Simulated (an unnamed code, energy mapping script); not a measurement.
# Spin model of Ba2CoWO6 from collinear orders, part 2 of 3

How strongly do the moments of Ba2CoWO6 couple under PBE+U (3.5 eV)? The plan is to run several orders and fit a Heisenberg model.

PBE with U = 3.5 eV on Co d, ortho-atomic projectors; plane waves, U on orthogonalised atomic orbitals unless named otherwise, collinear spin, no spin–orbit coupling.

So far: The starting structure; Which atoms carry moments; One set of occupation matrices for all orders.

## (4) Order 1: parallel, cell A of 20 atoms

Each cell gets its own parallel run on the same mesh, so that most of the mesh error cancels in the differences.

File input.yaml:

```yaml
crystal:
  lattice:
    - [0.0, -4.053995, -4.053995]
    - [0.0, 4.053995, -4.053995]
    - [8.10799, 0.0, 0.0]
  atoms:
    - { symbol: Ba, position: [0.0, 0.5, 0.75] }
    - { symbol: Ba, position: [0.5, 0.0, 0.25] }
    - { symbol: Ba, position: [0.0, 0.5, 0.25] }
    - { symbol: Ba, position: [0.5, 0.0, 0.75] }
    - { symbol: Co, position: [0.5, 0.5, 0.5], spin: 3.0 }
    - { symbol: Co, position: [0.0, 0.0, 0.0], spin: 3.0 }
    - { symbol: W, position: [0.5, 0.5, 0.0] }
    - { symbol: W, position: [0.0, 0.0, 0.5] }
    - { symbol: O, position: [0.5, 0.5, 0.7625] }
    - { symbol: O, position: [0.0, 0.0, 0.2625] }
    - { symbol: O, position: [0.7375, 0.2625, 0.0] }
    - { symbol: O, position: [0.2375, 0.7625, 0.5] }
    - { symbol: O, position: [0.5, 0.5, 0.2375] }
    - { symbol: O, position: [0.0, 0.0, 0.7375] }
    - { symbol: O, position: [0.2625, 0.7375, 0.0] }
    - { symbol: O, position: [0.7625, 0.2375, 0.5] }
    - { symbol: O, position: [0.7375, 0.7375, 0.0] }
    - { symbol: O, position: [0.2375, 0.2375, 0.5] }
    - { symbol: O, position: [0.2625, 0.2625, 0.0] }
    - { symbol: O, position: [0.7625, 0.7625, 0.5] }
magnetization:
  spin_polarized: true
kpoints:
  mp_grid: { grid: [5, 5, 3] }
hamiltonian:
  xc: pbe
  hubbard:
    sites:
      - { species: Co, l: d, u_eff: 3.5 }
      - { site: 4, l: d, u_eff: 3.5, starting_ns: [{ spin: up, occupation_matrix: co3_major }, { spin: down, occupation_matrix: co3_minor }] }
      - { site: 5, l: d, u_eff: 3.5, starting_ns: [{ spin: up, occupation_matrix: co3_major }, { spin: down, occupation_matrix: co3_minor }] }
    projectors: ortho-atomic
    occupation_matrices:
      co3_major:
        matrix:
          - [0.995, 0.0, 0.0, 0.0, 0.0]
          - [0.0, 0.995, 0.001, 0.0, -0.001]
          - [0.0, 0.001, 0.995, 0.0, -0.001]
          - [0.0, 0.0, 0.0, 0.995, 0.0]
          - [0.0, -0.001, -0.001, 0.0, 0.995]
      co3_minor:
        matrix:
          - [0.167, -0.068, -0.068, 0.0, -0.136]
          - [-0.068, 0.653, -0.299, -0.118, 0.299]
          - [-0.068, -0.299, 0.653, 0.118, 0.299]
          - [0.0, -0.118, 0.118, 0.167, 0.0]
          - [-0.136, 0.299, 0.299, 0.0, 0.653]
scf:
  occupations: { method: fermi_dirac, width: 0.05 }
output:
  eigenvalues: true
  write_density: true
  write_potential: true
  elf: true
  volumetric_format: npy
```

The run is started by

```console
dft run input.yaml --threads 8 --pin off --max-ram 14336MiB --backend cpu --events-out ev --progress --plain --runs-dir out
```

Numbers of over 12 decimals in the logs are rounded to 6 here.

Log:

```text
Warning: crystal.symmetry: narrowed to the stabiliser of the occupation matrices — unitary ops 32 → 4; lowered by the specified shells (site 4, l: d), (site 5, l: d); largest admitted image defect 4.4e-16, smallest excluded 2.2e-4 — at a rounding scale rather than a splitting's, so precision (not physics) most likely lowered the group: (i) a fixed point transcribed at too few decimals — re-emit the block at full precision (to 7 decimals or more, rounded to nearest) from a symmetrised source (a converged report's `n_mat` / `n_mat_spinor`) (of a frozen-density pass: in the run whose state it reads); [rest of the remark cut]
[...]
Crystal: 20 atoms, lattice volume = 266.508 Å³
Basis set: ecut = 420 eV, 5223 PW (Γ)
Bands: 110, of which v1, the nominal top of the filled ones, is band 87 counted from 1 (86 counted from 0)
Symmetry: 4 space group operations
k-points: 38 of 75
[...]
Starting moments: Σ|m| = 6 μB on 2 of 20 sites
[...]
SCF iter   1: F=—  HF=-61665.795821 eV  |F-HF|=—  |Δ(HF+E_count)|=         —  Δρ=1.89e-1 (↑5.63e-2 ↓1.89e-1)  dr2=1.85e2  dr2_m=1.35e1  M=2.621 μB ∫|m|=2.681 μB  β_m=0.30  ethr=3.10e-3  ⟨swp⟩=8.9  Hψ=42846  notcnv=0  defer=64
[...]
SCF iter  18: F=-61644.127273 eV  HF=-61644.127273 eV  |F-HF|=1.27e-9  |Δ(HF+E_count)|=   4.91e-8  Δρ=8.35e-7 (↑2.97e-7 ↓8.35e-7)  dr2=1.13e-9  dr2_m=4.22e-10  M=6.000 μB ∫|m|=6.102 μB  ethr=1.36e-11  ⟨swp⟩=2.0  Hψ=23690  notcnv=0
SCF 1 converged in 18 iterations: F = -61644.127273 eV  dr2 = 1.13e-9
[...]
SCF converged after 18 iterations
an eigenvalue changed by more than its tolerance at an iteration that met the thresholds in force, so the SCF went on 2 times, its first undamped step at iteration 16: the last check found none over its tolerance
Magnetization: 6.0000 μB (90.0000 up, 84.0000 down)
Absolute magnetization: 6.0982 μB (∫|ρ↑−ρ↓|, with the PAW one-centre terms)
[...]
Per-site moments (μB) at R_I (Å): [(-0.00130818, 1.183214), (-0.00130818, 1.183214), (-0.00130818, 1.183214), (-0.00130818, 1.183214), (2.604873, 0.877943), (2.604873, 0.877943), (0.015826, 0.794330), (0.015826, 0.794330), (0.035905, 0.794330), (0.035905, 0.794330), (0.035920, 0.794330), (0.035920, 0.794330), (0.035905, 0.794330), (0.035905, 0.794330), (0.035920, 0.794330), (0.035920, 0.794330), (0.035920, 0.794330), (0.035920, 0.794330), (0.035920, 0.794330), (0.035920, 0.794330)]
Free energy (F): -61644.127273 eV
[...]
Internal energy: -61644.127273 eV  (E = F + TS)
E sigma→0 (E₀):  -61644.127273 eV
Fermi energy:    11.929439 eV
[...]
--- Specified on-site occupations, and those of the state reported ---
  electrons in the specified blocks: 14.5360 specified, 14.5366 found
  site 4 (l=d) ↑: largest change of an orbital's occupation 0.0005; electrons 4.9750 specified, 4.9761 found; spectral distance 0.0007
[...]
site 4 (l=d) ↓: largest change of an orbital's occupation 0.0004; electrons 2.2930 specified, 2.2923 found; spectral distance 0.0004
[...]
--- Band table (eV; the first three rows and the last of 76) ---
  k-point 0 ↑: bands = [... 83 lower, 10.0616, 10.0616, 10.1269, 10.3425, 10.3846, 10.3846, 10.3992, 13.6872, ... 19 higher]
  k-point 1 ↑: bands = [... 83 lower, 10.1621, 10.1636, 10.2299, 10.2517, 10.3072, 10.3541, 10.3780, 13.7650, ... 19 higher]
  k-point 2 ↑: bands = [... 83 lower, 10.0894, 10.1497, 10.1726, 10.2418, 10.3061, 10.3273, 10.4266, 13.7814, ... 19 higher]
  k-point 37 ↓: bands = [... 83 lower, 10.6334, 13.5367, 13.7312, 14.0797, 14.1574, 14.2195, 14.2294, 14.3332, ... 19 higher]
Occupation matrices written to <dir>
```

Wall time 52 s (8 threads of Arm Neoverse V2, shared host); peak memory 2.9 GiB; 6.8 min of CPU time.

Spin moment in the sphere by atom:

```
atom  spin moment in the sphere (μB)
 Ba1                            0.00
 Ba2                            0.00
 Ba3                            0.00
 Ba4                            0.00
 Co5                            2.60
 Co6                            2.60
  W7                            0.02
  W8                            0.02
  O9                            0.04
 O10                            0.04
 O11                            0.04
 O12                            0.04
 O13                            0.04
 O14                            0.04
 O15                            0.04
 O16                            0.04
 O17                            0.04
 O18                            0.04
 O19                            0.04
 O20                            0.04
```

The run ends ferromagnetic.

Spin density in the ac plane of the conventional cell at fractional y = 0.000, with atoms of Co and W and O within 0.2 Å of it.

Ten even steps from '_' (0.00 × 1e0 e/Å³) to '@' (8.23 × 1e0 e/Å³), each cell a mean:
```
++..________________________________________--
..____________________________________________
______________________________________________
______________________________________________
______________________________________________
______________________________________________
______________________________________________
______________________________________________
______________________________________________
______________________..______________________
____________________..++--____________________
____________________::@@++..__________________
______________________::..____________________
______________________________________________
______________________________________________
______________________________________________
______________________________________________
______________________________________________
______________________________________________
______________________________________________
______________________________________________
::__________________________________________..
@@::______________________________________..**
```
Columns run along a (8.1 Å), rows up along c (8.1 Å), edges of the conventional cell, whose origin can differ from the input's. Atoms in or near the plane, at fractional coordinates: Co at (0.50, 0.50), Co at (0.00, 0.00), W at (0.00, 0.50), W at (0.50, 0.00), O at (0.76, 0.50), O at (0.26, 0.00), O at (0.24, 0.50), O at (0.74, 0.00), O at (0.00, 0.26), O at (0.50, 0.76), O at (0.00, 0.74), O at (0.50, 0.24).

ELF in the ac plane of the conventional cell at fractional y = 0.000, with atoms of Co and W and O within 0.2 Å of it. It is the smooth field of the valence electrons, not physical close to the nuclei.

Values, 12 rows by 16 columns, each cell a mean:
```
0.60 0.20 0.33 0.76 0.71 0.66 0.32 0.59 0.55 0.43 0.50 0.73 0.75 0.54 0.16 0.52
0.32 0.20 0.10 0.31 0.41 0.23 0.26 0.47 0.49 0.34 0.19 0.37 0.38 0.15 0.16 0.30
0.70 0.72 0.24 0.03 0.02 0.13 0.65 0.70 0.60 0.76 0.28 0.03 0.02 0.11 0.60 0.75
0.65 0.71 0.23 0.05 0.04 0.09 0.50 0.74 0.74 0.64 0.19 0.04 0.04 0.11 0.58 0.72
0.45 0.26 0.25 0.53 0.55 0.24 0.10 0.19 0.22 0.15 0.15 0.48 0.58 0.35 0.20 0.41
0.46 0.50 0.54 0.66 0.70 0.60 0.15 0.63 0.78 0.28 0.37 0.77 0.61 0.69 0.37 0.56
0.54 0.42 0.50 0.72 0.75 0.54 0.16 0.52 0.59 0.20 0.33 0.77 0.70 0.67 0.32 0.57
0.50 0.34 0.18 0.36 0.38 0.15 0.16 0.30 0.32 0.20 0.11 0.31 0.40 0.23 0.26 0.47
0.59 0.75 0.27 0.03 0.02 0.11 0.60 0.75 0.70 0.73 0.24 0.02 0.02 0.12 0.65 0.70
0.74 0.63 0.18 0.04 0.04 0.11 0.59 0.72 0.66 0.71 0.23 0.04 0.04 0.08 0.50 0.75
0.22 0.15 0.14 0.47 0.58 0.36 0.20 0.40 0.44 0.26 0.26 0.54 0.55 0.24 0.10 0.19
0.78 0.29 0.37 0.76 0.60 0.69 0.38 0.57 0.46 0.50 0.54 0.65 0.70 0.60 0.15 0.63
```
Columns run along a (8.1 Å), rows up along c (8.1 Å), edges of the conventional cell, whose origin can differ from the input's. Atoms in or near the plane, at fractional coordinates: Co at (0.50, 0.50), Co at (0.00, 0.00), W at (0.00, 0.50), W at (0.50, 0.00), O at (0.76, 0.50), O at (0.26, 0.00), O at (0.24, 0.50), O at (0.74, 0.00), O at (0.00, 0.26), O at (0.50, 0.76), O at (0.00, 0.74), O at (0.50, 0.24).

## (5) Order 2: compensated +−, cell A of 20 atoms

This order reverses 8 of the 12 neighbours at 5.73 Å, counted for an average magnetic atom.

Changes to input.yaml since step 4:

```diff
@@ -11,3 +11,3 @@
     - { symbol: Co, position: [0.5, 0.5, 0.5], spin: 3.0 }
-    - { symbol: Co, position: [0.0, 0.0, 0.0], spin: 3.0 }
+    - { symbol: Co, position: [0.0, 0.0, 0.0], spin: -3.0 }
     - { symbol: W, position: [0.5, 0.5, 0.0] }
@@ -36,3 +36,3 @@
       - { site: 4, l: d, u_eff: 3.5, starting_ns: [{ spin: up, occupation_matrix: co3_major }, { spin: down, occupation_matrix: co3_minor }] }
-      - { site: 5, l: d, u_eff: 3.5, starting_ns: [{ spin: up, occupation_matrix: co3_major }, { spin: down, occupation_matrix: co3_minor }] }
+      - { site: 5, l: d, u_eff: 3.5, starting_ns: [{ spin: up, occupation_matrix: co3_minor }, { spin: down, occupation_matrix: co3_major }] }
     projectors: ortho-atomic
```

Log:

```text
[...]
Crystal: 20 atoms, lattice volume = 266.508 Å³
Basis set: ecut = 420 eV, 5223 PW (Γ)
Bands: 110, of which v1, the nominal top of the filled ones, is band 87 counted from 1 (86 counted from 0)
Symmetry: 2 space group operations
k-points: 38 of 75
[...]
Starting moments: Σ|m| = 6 μB on 2 of 20 sites
[...]
SCF iter   1: F=—  HF=-61665.788661 eV  |F-HF|=—  |Δ(HF+E_count)|=         —  Δρ=1.40e-1 (↑1.40e-1 ↓1.40e-1)  dr2=1.85e2  dr2_m=1.35e1  M=0.000 μB ∫|m|=2.737 μB  β_m=0.30  ethr=3.10e-3  ⟨swp⟩=6.2  Hψ=18892  notcnv=0  defer=348
[...]
SCF iter  16: F=-61644.127874 eV  HF=-61644.127874 eV  |F-HF|=2.62e-10  |Δ(HF+E_count)|=   7.77e-9  Δρ=3.21e-6 (↑3.21e-6 ↓3.21e-6)  dr2=4.35e-8  dr2_m=6.49e-9  M=0.000 μB ∫|m|=6.068 μB  ethr=5.75e-11  ⟨swp⟩=17.8  Hψ=24294  notcnv=0
SCF 1 converged in 16 iterations: F = -61644.127874 eV  dr2 = 4.35e-8
[...]
SCF converged after 16 iterations
Magnetization: 0.0000 μB (87.0000 up, 87.0000 down)
Absolute magnetization: 6.0664 μB (∫|ρ↑−ρ↓|, with the PAW one-centre terms)
[...]
Per-site moments (μB) at R_I (Å): [(-0.000253426, 1.183214), (0.000253426, 1.183214), (-0.000253426, 1.183214), (0.000253426, 1.183214), (2.604142, 0.877943), (-2.604142, 0.877943), (-0.00530861, 0.794330), (0.00530861, 0.794330), (0.034120, 0.794330), (-0.034120, 0.794330), (-0.035065, 0.794330), (0.035065, 0.794330), (0.034120, 0.794330), (-0.034120, 0.794330), (-0.035065, 0.794330), (0.035065, 0.794330), (-0.035065, 0.794330), (0.035065, 0.794330), (-0.035065, 0.794330), (0.035065, 0.794330)]
Free energy (F): -61644.127874 eV
[...]
Internal energy: -61644.127874 eV  (E = F + TS)
E sigma→0 (E₀):  -61644.127874 eV
Fermi energy:    12.030992 eV
[...]
--- Specified on-site occupations, and those of the state reported ---
  electrons in the specified blocks: 14.5360 specified, 14.5368 found
[...]
--- Band table (eV; the first three rows and the last of 76) ---
  k-point 0 ↑: bands = [... 83 lower, 10.4101, 10.4153, 10.4239, 10.5358, 13.0945, 13.7621, 14.0380, 14.0563, ... 19 higher]
  k-point 1 ↑: bands = [... 83 lower, 10.2660, 10.3635, 10.4156, 10.5650, 13.2007, 13.8302, 14.0801, 14.1380, ... 19 higher]
  k-point 2 ↑: bands = [... 83 lower, 10.3220, 10.3534, 10.3629, 10.5351, 13.2609, 13.8348, 14.0508, 14.0928, ... 19 higher]
  k-point 37 ↓: bands = [... 83 lower, 10.2590, 10.5352, 10.5461, 10.7379, 13.6115, 13.9637, 14.1347, 14.1750, ... 19 higher]
Occupation matrices written to <dir>
```

It took 21 s on 8 threads; peak memory 2.7 GiB.

Spin moment in the sphere by atom:

```
atom  spin moment in the sphere (μB)
 Ba1                            0.00
 Ba2                            0.00
 Ba3                            0.00
 Ba4                            0.00
 Co5                            2.60
 Co6                           -2.60
  W7                           -0.01
  W8                            0.01
  O9                            0.03
 O10                           -0.03
 O11                           -0.04
 O12                            0.04
 O13                            0.03
 O14                           -0.03
 O15                           -0.04
 O16                            0.04
 O17                           -0.04
 O18                            0.04
 O19                           -0.04
 O20                            0.04
```

The run ends antiferromagnetic, 0.30 meV a magnetic atom below the parallel order of its cell.

Spin density in the ac plane of the conventional cell at fractional y = 0.000, with atoms of Co and W and O within 0.2 Å of it.

Values in units of 1e0 e/Å³, 12 rows by 16 columns, each cell a mean:
```
-2.5 -0.3  0.0  0.0  0.0  0.0  0.0  0.0  0.0  0.0  0.0  0.0  0.0  0.0 -0.1 -1.4
-0.1  0.0  0.0  0.0  0.0  0.0  0.0  0.0  0.0  0.0  0.0  0.0  0.0  0.0  0.0  0.0
-0.1  0.0  0.0  0.0  0.0  0.0  0.0  0.0  0.0  0.0  0.0  0.0  0.0  0.0  0.0  0.0
 0.0  0.0  0.0  0.0  0.0  0.0  0.0  0.0  0.0  0.0  0.0  0.0  0.0  0.0  0.0  0.0
 0.0  0.0  0.0  0.0  0.0  0.0  0.0  0.1  0.2  0.0  0.0  0.0  0.0  0.0  0.0  0.0
 0.0  0.0  0.0  0.0  0.1  0.0  0.2  2.6  4.3  0.4  0.0  0.0  0.0  0.0  0.0  0.0
 0.0  0.0  0.0  0.0  0.0  0.0  0.1  1.4  2.5  0.4  0.0  0.0  0.0  0.0  0.0  0.0
 0.0  0.0  0.0  0.0  0.0  0.0  0.0  0.0  0.1  0.0  0.0  0.0  0.0  0.0  0.0  0.0
 0.0  0.0  0.0  0.0  0.0  0.0  0.0  0.0  0.1  0.0  0.0  0.0  0.0  0.0  0.0  0.0
 0.0  0.0  0.0  0.0  0.0  0.0  0.0  0.0  0.0  0.0  0.0  0.0  0.0  0.0  0.0  0.0
-0.2  0.0  0.0  0.0  0.0  0.0  0.0  0.0  0.0  0.0  0.0  0.0  0.0  0.0  0.0 -0.1
-4.3 -0.4  0.0  0.0  0.0  0.0  0.0  0.0  0.0  0.0  0.0  0.0 -0.1  0.0 -0.2 -2.6
```
Columns run along a (8.1 Å), rows up along c (8.1 Å), edges of the conventional cell, whose origin can differ from the input's. Atoms in or near the plane, at fractional coordinates: Co at (0.50, 0.50), Co at (0.00, 0.00), W at (0.00, 0.50), W at (0.50, 0.00), O at (0.76, 0.50), O at (0.26, 0.00), O at (0.24, 0.50), O at (0.74, 0.00), O at (0.00, 0.26), O at (0.50, 0.76), O at (0.00, 0.74), O at (0.50, 0.24).

ELF in the ac plane of the conventional cell at fractional y = 0.000, with atoms of Co and W and O within 0.2 Å of it. It is the smooth field of the valence electrons, not physical close to the nuclei.

Ten even steps from '_' (0.01) to '@' (0.95), each cell a mean:
```
@@++..--####**##++==**==++**--####**%%++..--%%
--::__::**%%%%##==::++****--::**%%%%##==..::--
....____--++++==::..::----::..--++**==..__....
**++--____....__..==**####**::__....____..==++
%%%%**::________--##%%**##%%++..________==##%%
++####--________--##%%++**%%++..______..**%%**
++%%##::________::**%%##%%##==________..++%%##
####==..__....____--++****==..____....__--**##
----....==++++--____........__..==++++::..::--
**++::==##%%%%**::__::----::..==##%%%%**::--**
==**==++##**####--..++%%##--..**%%**####--**++
..**==++##==**%%--..**@@%%--..**%%++**##--**==
****--==%%##%%##::..==**++::..++%%##%%##::++**
==--..--**####==..........____--**####==..::==
++==::..::----..__..::----::____::--::....==++
####**::________..==##%%##**--__________==####
==####--________--##%%**##%%++..______..++%%**
**%%##--________--####==**%%++..______..++%%##
%%##==..________::**%%######==__________--**%%
--::..__..----::..--==++++==::..::--::__..::--
........==####**::..--====::..==####**--____..
**==..::##%%##%%==--******++--**%%##%%++..::++
@@**..--%%**==##++==**..==**--##++==##**..--@@
```
Columns run along a (8.1 Å), rows up along c (8.1 Å), edges of the conventional cell, whose origin can differ from the input's. Atoms in or near the plane, at fractional coordinates: Co at (0.50, 0.50), Co at (0.00, 0.00), W at (0.00, 0.50), W at (0.50, 0.00), O at (0.76, 0.50), O at (0.26, 0.00), O at (0.24, 0.50), O at (0.74, 0.00), O at (0.00, 0.26), O at (0.50, 0.76), O at (0.00, 0.74), O at (0.50, 0.24).

(Part 2 of 3 ends here.)

[Logs and program files are shortened in this print: banners, set-up blocks, solver, clock and traceback lines can be left out without a mark of their own.]

[Logs are printed without paths, hosts, clocks, repeated set-up lines and the standing remarks that a program may print on its own settings, such as how far it seeks lower states.]

[Hosts, paths, dates, database ids (printed as entryN), source tags and the programs' standing remarks are cut or masked in the printed files.]

[Where a cell is said to come from a database of computed structures, the database is the Materials Project.]
